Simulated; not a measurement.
System: MoS2.

The cell holds 3 atoms: 1 Mo and 2 S. Cell: a = 3.185 Å, b = 3.185 Å, c = 18.130 Å, α = 90.0°, β = 90.0°, γ = 60.0°. It derives from MoS2. One layer cut from layered MoS2. Vacuum lies along c.

```
Mo S
1.0
     3.18474    0.00000    0.00000
     1.59237    2.75807    0.00000
     0.00000    0.00000   18.13000
Mo S
1 2
Direct
  0.66667 0.66667 0.50000
  0.00000 0.00000 0.41380
  0.00000 0.00000 0.58620
```

Level of theory: DFT, PBE, plane waves, norm-conserving files, scalar-relativistic, independent-particle optical response without local fields. Run with response mesh 21×21×1, line width 0.2 eV, cutoff 1088.46 eV, fixed occupations, geometry relaxed. Values taken over the cell's volume include its vacuum. Excitons and phonon-assisted transitions are missing, and so are local fields; PBE gaps are as a rule too small, which pulls the onset down and the polarisability up.

**Question.** Give the absorbance of the free sheet against photon energy at this level of theory.

Light drives vertical transitions, so the absorption sets in only above the least direct gap, 1.68 eV, apart from the broadening. Distinct peaks of the absorbance of the free sheet, E ∥ x or y stand at 2.85, 4.35 and 10.75 eV; the one at 2.85 eV is strongest. It passes 3 % of its top at 1.55 eV.

The absorbance of the free sheet, E ∥ x or y has structure finer than the step of the table below, so its rows give means over 0.5 eV, whole bins alone (the curve runs from 0 to 15 eV). Peaks (eV: height): 2.85: 25.6, 4.35: 17.6, 10.75: 17.7.

The absorbance of the free sheet, E ∥ x or y by photon energy; means over each step:

```
photon energy (eV)  absorbance of the free sheet, E ∥ x or y (%)
               1.0                                        4.5e-4
               1.5                                         0.911
               2.0                                          4.43
               2.5                                          13.7
               3.0                                          20.1
               3.5                                          14.7
               4.0                                          15.3
               4.5                                          16.5
               5.0                                          15.2
               5.5                                          13.0
               6.0                                          14.7
               6.5                                          11.4
               7.0                                          8.94
               7.5                                          8.58
               8.0                                          5.08
               8.5                                          4.59
               9.0                                          7.99
               9.5                                          9.21
              10.0                                          11.8
              10.5                                          16.9
              11.0                                          16.1
              11.5                                          12.6
              12.0                                          12.7
              12.5                                          11.2
              13.0                                          10.3
              13.5                                          9.93
              14.0                                          9.10
              14.5                                          7.83
```

Measured cost: 53 s on 4 threads of Intel Xeon Platinum 8488C (Sapphire Rapids), shared host (SCF and optical response, PBE, MoS2, 3 atoms, k-mesh 8×8×1, cutoff 1088.5 eV, dense mesh 21×21×1).

[Logs are printed without paths, hosts, clocks, repeated set-up lines and the standing remarks that a program may print on its own settings, such as how far it seeks lower states.]

[Hosts, paths, dates, database ids (printed as entryN), source tags and the programs' standing remarks are cut or masked in the printed files.]
